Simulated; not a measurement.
Entries from a set of simulations; values are calculated unless marked as measured.

```
Lattice dynamics of MgTl (Pm-3m)
1.0
     3.62248    0.00000    0.00000
     0.00000    3.62248    0.00000
     0.00000    0.00000    3.62248
Mg Tl
1 1
Direct
  0.00000 0.00000 0.00000
  0.50000 0.50000 0.50000
# method: DFT PBEsol, scalar-relativistic, plane waves, PAW
# program: unnamed code
# settings of one run: cutoff 420 eV, 12×12×12 k-mesh, 4×4×4 q-mesh, Methfessel-Paxton occupations, smearing width 0.15 eV
# cost: 2 runs, 13 min in all on 4 threads of Arm Neoverse N1, shared host (the runs of this entry)
# notes: The database entry behind the starting cell differs from later determinations by our own check (0.1 to 0.3 % short, probably kX units). The program’s warnings: eigensolver not converged. With no gap, or one that is small against the smearing, the frequencies hang on the k mesh and the smearing, most of all near Kohn anomalies. The phonon runs are without spin polarisation, although the cell has an odd electron count. Spin-orbit coupling is left out, which can matter for the heavy elements here. A phonon run warned that its eigensolver left some bands unconverged in a pass. These are harmonic frequencies at zero temperature: [rest of the remark cut]
# space group (within 0.01 Å): Pm-3m
# volume per atom: 23.8 Å³
# electronic character: no gap on this mesh
# highest optical mode at the zone centre (no LO-TO term): 149 cm⁻¹
# lowest optical zone-centre mode: 149 cm⁻¹
# lowest mode on the q mesh (acoustic modes at Γ apart): 22.4 cm⁻¹
# highest frequency on the path or at a solved wavevector: 176 cm⁻¹
# zero-point energy per atom: 18.4 meV
# heat capacity at 300 K: 24.3 J/(mol atoms K)
# vibrational entropy at 300 K: 48.7 J/(mol atoms K)
# Debye temperature (second moment): 211 K
# imaginary modes on the 4×4×4 q mesh: none
```

[Logs are printed without paths, hosts, clocks, repeated set-up lines and the standing remarks that a program may print on its own settings, such as how far it seeks lower states.]

[Hosts, paths, dates, database ids (printed as entryN), source tags and the programs' standing remarks are cut or masked in the printed files.]
